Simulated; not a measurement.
# AlAs (F-43m) under biaxial strain in the (001) plane, part 2 of 3

Wanted: the shifts of the zone-centre modes of AlAs (F-43m) with strain.

DFT PBE, scalar-relativistic, plane waves, PAW; PAW set soft_1.

So far. Step 3 (Tight relaxation): The forces vanish by symmetry and the pressure is 0.006 GPa, within the tolerances set. The cell now holds 23.49 Å³/atom.

### 4. Zone-centre response at rest

The modes at rest are the reference of the series, and the response to a field gives the dielectric tensor and the Born charges.

input.yaml reads:

```yaml
crystal:
  lattice:
    - [0.0, 2.8640192808, 2.8640192808]
    - [2.8640192808, 0.0, 2.8640192808]
    - [2.8640192808, 2.8640192808, 0.0]
  atoms:
    - { symbol: Al, position: [0.0, 0.0, 0.0] }
    - { symbol: As, position: [0.75, 0.75, 0.75] }
kpoints:
  mp_grid: { grid: [12, 12, 12] }
hamiltonian:
  xc: pbe
  pseudopotentials: { kind: paw, paw: { folder: soft_1 } }
scf:
  occupations: { method: fixed }
output:
  eigenvalues: true
phonons:
  method: dfpt
  dielectric: true
  rigid_motions: translations
```

Launch:

```sh
dft run input.yaml --threads 4 --pin off --max-ram 10240MiB --backend cpu --events-out ev --progress --plain --runs-dir out
```

Numbers of over 12 decimals in the logs are rounded to 6 here.

The log of the run:

```text
[...]
Crystal: 2 atoms, lattice volume = 46.985 Å³
Basis set: ecut = 420 eV, 941 PW (Γ), exchange–correlation on 60×60×60 points (8 copies of the dense FFT grid, shifted against one another)
Bands: 13, of which v1, the nominal top of the filled ones, is band 9 counted from 1 (8 counted from 0)
Symmetry: 24 space group operations
k-points: 280 of 1728 (irreducible under 4 space group operations, time reversal used)
[...]
SCF iter   1: F=—  HF=-5394.743495 eV  |F-HF|=—  |Δ(HF+E_count)|=         —  Δρ=3.51e-2  dr2=6.55e-1  ethr=3.10e-3  ⟨swp⟩=4.6  Hψ=18702  notcnv=0  defer=459
[...]
SCF iter   8: F=-5394.624367 eV  HF=-5394.624367 eV  |F-HF|=2.55e-11  |Δ(HF+E_count)|=   1.77e-9  Δρ=2.07e-7  dr2=1.91e-11  ethr=1.00e-12  ⟨swp⟩=8.2  Hψ=22206  notcnv=0
SCF 1 converged in 8 iterations: F = -5394.624367 eV  dr2 = 1.91e-11
[...]
NSCF: frozen V_eff on 1 k-points
DFPT response loops at Γ: preconditioner auto → none (the input reference at scf.mixing.eps_inf says where Resta's filter doesn't serve); β = 0.50; Broyden in place of MSR1
── the response to a field inside a basis, on 12×12×12 k-points: an SCF that follows is theirs, and a resumed run solves both again ──
Bands: 10, of which v1, the nominal top of the filled ones, is band 9 counted from 1 (8 counted from 0)
k-points: 182 of 1728 (irreducible under 6 space group operations, time reversal used)
[...]
Eigensolver: Dense (182 Hₖ)
SCF iter   1: F=—  HF=-5394.622826 eV  |F-HF|=—  |Δ(HF+E_count)|=         —  Δρ=6.34e-5  dr2=7.28e-7  ethr=1.00e-1
[...]
SCF iter   3: F=-5394.622827 eV  HF=-5394.622827 eV  |F-HF|=1.38e-8  |Δ(HF+E_count)|=   3.44e-7  Δρ=7.86e-6  dr2=2.49e-8  ethr=1.38e-9
SCF 1 converged in 3 iterations: F = -5394.622827 eV  dr2 = 2.49e-8
[...]
WARN: field response: ε∞ stands inside a basis, on 12×12×12 points; the force constants stand on the 12×12×12 k-mesh, whose period is 13.29 times the interband length at k = (0.0000, 0.0000, 0.0000), direct gap 1.779 eV, under 14: take them and everything formed from them as unconverged, and compare with a denser kpoints.mp_grid
SCF converged after 8 iterations
Free energy (F): -5394.624367 eV
[...]
Internal energy: -5394.624367 eV  (E = F + TS)
E sigma→0 (E₀):  -5394.624367 eV
Fermi energy:    5.736436 eV
[...]
--- Band table (eV; the first three rows and the last of 280) ---
  k-point 0: bands = [... 5 lower, -5.9311, 5.7364, 5.7364, 5.7364, 7.5154, 9.9792, 9.9792, 9.9792]
  k-point 1: bands = [... 5 lower, -5.8658, 4.9472, 5.6632, 5.6632, 8.0703, 10.0787, 10.1115, 10.1115]
  k-point 2: bands = [... 5 lower, -5.6761, 3.6643, 5.4839, 5.4839, 8.3817, 10.4016, 10.4016, 10.7818]
  k-point 279: bands = [... 5 lower, -4.0550, 0.7545, 2.7011, 3.0400, 10.0528, 11.2024, 11.3213, 11.7629]
--- Phonons (Γ-DFPT): 2 representative perturbations + reference, on 280 of 1728 k-points (Σ response iterations 6) ---
  k mesh reduced under 4 symmetry operations, with k and −k counted as one. Each operation leaves every solved perturbation unchanged. A smaller set is not considered because the run solves the response to a homogeneous field
  ASR residual: 1.203e-4 → 0.000e0 eV/Å²; symmetrization residual: 1.690e-6 eV/Å²
  ASR residual per site (eV/Å²): 3.17e-5 1.20e-4
  Γ frequencies (cm⁻¹): 0.00 0.00 0.00 345.39 345.39 345.39
  ε∞ (high-frequency dielectric tensor):
        9.493670    -0.000000     0.000000
       -0.000000     9.493670     0.000000
        0.000000     0.000000     9.493670
  ε⁰ (static dielectric tensor: ions relaxed, cell fixed):
       11.562291    -0.000000    -0.000000
       -0.000000    11.562291     0.000000
       -0.000000     0.000000    11.562291
  ε⁰ − ε∞ (ionic part):
        2.068621     0.000000    -0.000000
        0.000000     2.068621     0.000000
       -0.000000     0.000000     2.068621
  softest optical mode at Γ: 345.39 cm⁻¹; the repairs (sum rule, projections) moved no ω² at Γ by more than (0.73 cm⁻¹)²
  Born effective charges Z* (e; rows j = field, columns β = displacement):
    site 0:
         2.16203    0.00000   -0.00000
        -0.00000    2.16203    0.00000
        -0.00000    0.00000    2.16203
    site 1:
        -2.16203   -0.00000    0.00000
         0.00000   -2.16203   -0.00000
         0.00000   -0.00000   -2.16203
  Z* charge neutrality: 1.321e-4 e pre-enforcement
  solved inside a basis spanned on kpoints, on 12×12×12 k-points, its susceptibility summed on 16×16×16: ε∞ is read to err by 2.8e-2, Z* by 1.6e-2 e (field_mesh: kpoints solves on kpoints); Z* is corrected for what the basis lacks
  optical modes at Γ without the LO–TO term, one row a degenerate level:
      ω (cm⁻¹)  modes    IR ((D/Å)²/amu)
        345.39      3            16.3088
  optical modes at Γ + LO–TO along q̂ = [1.0000, 0.0000, 0.0000]:
      ω (cm⁻¹)  modes    IR ((D/Å)²/amu)
        345.39      2            10.8725
        381.17      1             5.4363
  optical modes at Γ + LO–TO along q̂ = [0.0000, 1.0000, 0.0000]:
      ω (cm⁻¹)  modes    IR ((D/Å)²/amu)
        345.39      2            10.8725
        381.17      1             5.4363
  optical modes at Γ + LO–TO along q̂ = [0.0000, 0.0000, 1.0000]:
      ω (cm⁻¹)  modes    IR ((D/Å)²/amu)
        345.39      2            10.8725
        381.17      1             5.4363
```

Elapsed: 27 s, on 4 threads of Intel Xeon Platinum 8375C at 2.90GHz (Ice Lake), shared host; peak memory 0.92 GiB; 99 s of CPU time.

In the SCF lines HF is the Harris–Foulkes energy and dr2 the Hartree energy of the density residual, in eV; the loop may stop once dr2 is under the threshold and the program's other checks hold. Hψ counts applications of the Hamiltonian.

Numbers from this step:

* sum-rule residual before enforcement: 1.20e-4 eV/Å²
* miss of the charge sum rule: 1.32e-4 e
* estimated error of the dielectric tensor: 0.02768
* estimated error of the Born charges: 0.01575 e
* point group: -43m
* highest optical mode at the zone centre (no LO-TO term): 345.4 cm⁻¹
* lowest optical zone-centre mode: 345.4 cm⁻¹
* mean high-frequency dielectric constant: 9.494
* largest Born charge (third of the trace): 2.162 e
* mean static dielectric constant: 11.56
* top of the zone-centre spectrum with the field: 381.2 cm⁻¹

Without the LO-TO term. Patterns of degenerate modes are one choice out of their space. The modes at Γ (shares of kinetic energy by element, %):

| mode | frequency (cm⁻¹) | symmetry | Al % | As % |
| --- | --- | --- | --- | --- |
| 1 | 0.0 | acoustic | 26 | 74 |
| 2 | 0.0 | acoustic | 26 | 74 |
| 3 | 0.0 | acoustic | 26 | 74 |
| 4 | 345.4 | T2 | 74 | 26 |
| 5 | 345.4 | T2 | 74 | 26 |
| 6 | 345.4 | T2 | 74 | 26 |

Displacements in mode 6 (345.4 cm⁻¹), the largest set to 1:
```
Al1  0.00  1.00  0.00
As2  0.00 -0.36  0.00
```

Optical modes at the zone centre, without and with the macroscopic field of the longitudinal modes; each column is sorted by frequency, so a row need not hold one and the same mode. Modes with and without the field, by row:

| rank among optical modes | no field (cm⁻¹) | q along (1, 0, 0) (cm⁻¹) |
| --- | --- | --- |
| 1 | 345.4 | 345.4 |
| 2 | 345.4 | 345.4 |
| 3 | 345.4 | 381.2 |

Born charge (rows field, columns displacement) (e), principal values of the symmetric part by kind of site:

| atom | atoms with these values | low | middle | high | mean |
| --- | --- | --- | --- | --- | --- |
| Al1 | 1 | 2.16 | 2.16 | 2.16 | 2.16 |
| As2 | 1 | -2.16 | -2.16 | -2.16 | -2.16 |

In full for As2:

```
-2.16  0.00  0.00
 0.00 -2.16  0.00
 0.00  0.00 -2.16
```

High-frequency dielectric tensor:

```
9.49 0.00 0.00
0.00 9.49 0.00
0.00 0.00 9.49
```

Static dielectric tensor (ions relaxed, fixed cell):

```
11.56  0.00  0.00
 0.00 11.56  0.00
 0.00  0.00 11.56
```

Transverse modes. Lines of the infrared spectrum (strongest = 100):

| position (cm⁻¹) | label | relative intensity |
| --- | --- | --- |
| 345 | T2 | 100 |

Before it was imposed, the acoustic sum rule was missed by 1.2e-4 eV/Å² and the charge sum rule by 1.3e-4 e. Small misses are needed for a sound result but don't prove that mesh and cutoff are converged. The lowest optical mode is real, 345 cm⁻¹.

The log warns of the k mesh: “the force constants stand on the 12×12×12 k-mesh, whose period is 13.29 times the interband length at k = (0.0000, 0.0000, 0.0000), direct gap 1.779 eV, under 14: take them and everything formed from them as unconverged”. So the frequencies of this run count as unconverged too.

### 5. Relaxation of a member: biaxial strain of +4 % in the (001) plane

The cell takes a biaxial strain of +4 % in the (001) plane. The strained lengths are held, while the rest of the cell and the atoms relax.

input.yaml, the sections that differ from step 4:

```yaml
crystal:
  lattice:
    - [0.0, 2.978580052, 2.7807343483]
    - [2.978580052, 0.0, 2.7807343483]
    - [2.978580052, 2.978580052, 0.0]
  atoms:
    - { symbol: Al, position: [0.0, 0.0, 0.0] }
    - { symbol: As, position: [0.75, 0.75, 0.75] }
  conventional_axes: [[-1, 1, 1], [1, -1, 1], [1, 1, -1]]
output:
  forces: true
  stress: true
  eigenvalues: true
relax:
  adjacent_minimum: "off"
  f_tol: 0.001
  max_steps: 60
  cell: { stress_tol: 0.01, fix: [a, b, gamma] }
# kpoints, hamiltonian, scf: as in step 4
# phonons: removed
```

The log of the run:

```text
[...]
Crystal: 2 atoms, lattice volume = 49.341 Å³
Basis set: ecut = 420 eV, 941 PW (Γ), exchange–correlation on 60×60×60 points (8 copies of the dense FFT grid, shifted against one another)
Bands: 13, of which v1, the nominal top of the filled ones, is band 9 counted from 1 (8 counted from 0)
Symmetry: 8 space group operations
[...]
k-points: 163 of 1728 (time reversal used)
[...]
k-point 162: bands = [... 5 lower, -4.2440, 0.5039, 3.0351, 3.0351, 6.7083, 7.1744, 15.0275, 15.0275]
--- Relaxed structure (3 steps of the walk, 3 accepted, 1 SCFs on fresh bases) ---
[...]
cell:  # Å, volume = 48.8237 Å³
    - [8.09216351261489e-19, 2.978580052, 2.751579]
    - [2.978580052, 0, 2.751579]
    - [2.978580052, 2.978580052, 8.667910629770325e-19]
  atoms:
    - { symbol: Al, position: [0, 0, 0] }
    - { symbol: As, position: [0.750000, 0.750000, 0.750000] }
[key lines of the parts left out:]
SCF converged after 6 iterations
Free energy (F): -5394.578509 eV
Fermi energy:    5.576922 eV
P = ⅓ Tr σ = -2.5026 GPa (-25.026 kbar)
```

Wall time 11 s (4 threads); peak memory 0.49 GiB; 43 s of CPU time.

Relaxation path:

```
step  energy less that of the first step (eV)  largest force component (eV/Å)  pressure (GPa)  volume (Å³)
   1                                   0.0000                          0.0000           -3.04        49.34
   2                                  -0.0014                          0.0000           -2.59        48.90
   3                                  -0.0014                          0.0000           -2.50        48.82
  4*                                  -0.0013                          0.0000           -2.50        48.82
```

Relaxation steps marked * repeat the geometry before them on a plane-wave basis chosen anew for their cell, so energy and pressure can jump there.

The run keeps the 8 symmetry operations that it works with, so distortions that break them were not tested.

```
conventional cell, symmetrised  before  after  change
                         a (Å)   4.212  4.212  -0.0 %
                         b (Å)   4.212  4.212  -0.0 %
                         c (Å)   5.561  5.503  -1.0 %
              volume (Å³/atom)   24.67  24.41  -1.0 %
```

Final coordinates:

```cif
data_structure
_symmetry_space_group_name_H-M 'P 1'
_symmetry_Int_Tables_number 1
_cell_length_a 4.0550
_cell_length_b 4.0550
_cell_length_c 4.2123
_cell_angle_alpha 58.708
_cell_angle_beta 58.708
_cell_angle_gamma 62.584
_cell_volume 48.82
loop_
_atom_site_label
_atom_site_type_symbol
_atom_site_fract_x
_atom_site_fract_y
_atom_site_fract_z
_atom_site_occupancy
Al1 Al 0.00000 0.00000 0.00000 1
As2 As 0.75000 0.75000 0.75000 1
```

Numbers from this step:

```yaml
pressure: -2.503 GPa
gap_on_the_k_mesh: 1.131 eV
volume_per_atom: 24.41 Å³
```

The forces vanish by symmetry.

The cell shrank by 1.0 % in volume.

### 6. Modes of this member: biaxial strain of +4 % in the (001) plane

The zone-centre modes follow for biaxial strain of +4 % in the (001) plane, with the response to a field.

input.yaml, the sections that differ from step 5:

```yaml
crystal:
  lattice:
    - [0.0, 2.978580052, 2.7515792566]
    - [2.978580052, 0.0, 2.7515792566]
    - [2.978580052, 2.978580052, 0.0]
  atoms:
    - { symbol: Al, position: [0.0, 0.0, 0.0] }
    - { symbol: As, position: [0.75, 0.75, 0.75] }
output:
  eigenvalues: true
phonons:
  method: dfpt
  dielectric: true
  rigid_motions: translations
# kpoints, hamiltonian, scf: as in step 5
# relax: removed
```

The log of the run:

```text
[...]
Crystal: 2 atoms, lattice volume = 48.824 Å³
Basis set: ecut = 420 eV, 941 PW (Γ), exchange–correlation on 60×60×60 points (8 copies of the dense FFT grid, shifted against one another)
Bands: 13, of which v1, the nominal top of the filled ones, is band 9 counted from 1 (8 counted from 0)
Symmetry: 8 space group operations
k-points: 868 of 1728 (irreducible under 1 space group operation, time reversal used)
[...]
SCF iter   1: F=—  HF=-5394.690249 eV  |F-HF|=—  |Δ(HF+E_count)|=         —  Δρ=3.35e-2  dr2=6.35e-1  ethr=3.10e-3  ⟨swp⟩=4.6  Hψ=57744  notcnv=0  defer=1548
[...]
SCF iter   8: F=-5394.578509 eV  HF=-5394.578509 eV  |F-HF|=1.82e-12  |Δ(HF+E_count)|=   2.42e-9  Δρ=1.48e-7  dr2=1.10e-11  ethr=1.00e-12  ⟨swp⟩=8.2  Hψ=68505  notcnv=0
SCF 1 converged in 8 iterations: F = -5394.578509 eV  dr2 = 1.10e-11
[...]
Bands: 10, of which v1, the nominal top of the filled ones, is band 9 counted from 1 (8 counted from 0)
k-points: 735
[...]
Eigensolver: Dense (735 Hₖ)
SCF iter   1: F=—  HF=-5394.577449 eV  |F-HF|=—  |Δ(HF+E_count)|=         —  Δρ=6.44e-5  dr2=7.45e-7  ethr=1.00e-1
[...]
SCF iter   3: F=-5394.577450 eV  HF=-5394.577450 eV  |F-HF|=1.13e-8  |Δ(HF+E_count)|=   4.33e-7  Δρ=8.31e-6  dr2=2.88e-8  ethr=1.41e-9
SCF 1 converged in 3 iterations: F = -5394.577450 eV  dr2 = 2.88e-8
[...]
SCF converged after 8 iterations
Free energy (F): -5394.578509 eV
[...]
Internal energy: -5394.578509 eV  (E = F + TS)
E sigma→0 (E₀):  -5394.578509 eV
Fermi energy:    5.576922 eV
[...]
--- Band table (eV; the first three rows and the last of 868) ---
  k-point 0: bands = [... 5 lower, -6.1091, 5.2475, 5.2475, 5.5769, 6.7947, 9.4600, 9.6037, 9.6037]
  k-point 1: bands = [... 5 lower, -6.0469, 4.5292, 5.1616, 5.4265, 7.3957, 9.4885, 9.7224, 9.7749]
  k-point 2: bands = [... 5 lower, -5.8664, 3.2930, 4.9517, 5.2775, 7.7653, 9.8148, 9.9466, 10.3657]
  k-point 867: bands = [... 5 lower, -4.8541, 0.1125, 4.3113, 4.8575, 7.1331, 9.7068, 10.3923, 13.0113]
[...]
k mesh reduced under 1 symmetry operation, with k and −k counted as one. Each operation leaves every solved perturbation unchanged. A smaller set is not considered because the run solves the response to a homogeneous field
  ASR residual: 7.810e-5 → 0.000e0 eV/Å²; symmetrization residual: 1.129e-6 eV/Å²
  ASR residual per site (eV/Å²): 1.93e-5 7.81e-5
  Γ frequencies (cm⁻¹): 0.00 0.00 0.00 324.95 328.67 328.67
  ε∞ (high-frequency dielectric tensor):
       10.127178    -0.000000     0.000000
       -0.000000    10.127178     0.000000
        0.000000     0.000000     9.727279
  ε⁰ (static dielectric tensor: ions relaxed, cell fixed):
       12.701032    -0.000000     0.000000
       -0.000000    12.701032     0.000000
        0.000000     0.000000    11.575635
  ε⁰ − ε∞ (ionic part):
        2.573855    -0.000000    -0.000000
       -0.000000     2.573855     0.000000
       -0.000000     0.000000     1.848356
[...]
Born effective charges Z* (e; rows j = field, columns β = displacement):
    site 0:
         2.33936    0.00000   -0.00000
         0.00000    2.33936    0.00000
        -0.00000    0.00000    1.96002
    site 1:
        -2.33936    0.00000    0.00000
         0.00000   -2.33936   -0.00000
         0.00000   -0.00000   -1.96002
  Z* charge neutrality: 3.209e-4 e pre-enforcement
  solved inside a basis spanned on kpoints, on 14×14×14 k-points transformed towards the longest dipole: ε∞ is read to err by 2.8e-2, Z* by 1.6e-2 e (field_mesh: kpoints solves on kpoints); Z* is corrected for what the basis lacks
  optical modes at Γ without the LO–TO term, one row a degenerate level:
      ω (cm⁻¹)  modes    IR ((D/Å)²/amu)
        324.95      1             4.4678
        328.67      2            12.7291
  optical modes at Γ + LO–TO along q̂ = [1.0000, 0.0000, 0.0000]:
      ω (cm⁻¹)  modes    IR ((D/Å)²/amu)
        324.95      1             4.4678
        328.67      1             6.3646
        368.07      1             6.3646
  optical modes at Γ + LO–TO along q̂ = [0.0000, 1.0000, 0.0000]:
      ω (cm⁻¹)  modes    IR ((D/Å)²/amu)
        324.95      1             4.4678
        328.67      1             6.3646
        368.07      1             6.3646
  optical modes at Γ + LO–TO along q̂ = [0.0000, 0.0000, 1.0000]:
      ω (cm⁻¹)  modes    IR ((D/Å)²/amu)
        328.67      2            12.7291
        354.48      1             4.4678
```

Elapsed: 1.7 min, on 4 threads; peak memory 2.3 GiB; 6.3 min of CPU time.

This step gave:

```yaml
sum_rule_residual_before_enforcement: 7.81e-5 eV/Å²
miss_of_the_charge_sum_rule: 3.21e-4 e
estimated_error_of_the_dielectric_tensor: 0.02838
estimated_error_of_the_born_charges: 0.01588 e
point_group: -42m
highest_optical_mode_at_the_zone_centre_no_lo_to_term: 328.7 cm⁻¹
lowest_optical_zone_centre_mode: 324.9 cm⁻¹
mean_high_frequency_dielectric_constant: 9.994
largest_born_charge_third_of_the_trace: 2.213 e
mean_static_dielectric_constant: 12.33
top_of_the_zone_centre_spectrum_with_the_field: 368.1 cm⁻¹
```

Without the LO-TO term. Patterns of degenerate modes are one choice out of their space. The modes at Γ (shares of kinetic energy by element, %):

```csv
mode,frequency (cm⁻¹),symmetry,Al %,As %
1,0.0,acoustic,26,74
2,0.0,acoustic,26,74
3,0.0,acoustic,26,74
4,324.9,B2,74,26
5,328.7,E,74,26
6,328.7,E,74,26
```

Transverse modes. Lines of the infrared spectrum (strongest = 100):

```csv
position (cm⁻¹),label,relative intensity
325,B2,35
329,E,100
```

Without the LO-TO term the lowest optical mode is real, 325 cm⁻¹, and the highest lies at 328.7 cm⁻¹.

The log warns of the k mesh: “the force constants stand on the 12×12×12 k-mesh, whose period is 12.00 times the interband length at k = (0.0000, 0.0000, 0.0000), direct gap 1.218 eV, under 14: take them and everything formed from them as unconverged”. So the frequencies of this run count as unconverged too.

[end of part 2 of 3]

[Logs are printed without paths, hosts, clocks, repeated set-up lines and the standing remarks that a program may print on its own settings, such as how far it seeks lower states.]

[Hosts, paths, dates, database ids (printed as entryN), source tags and the programs' standing remarks are cut or masked in the printed files.]
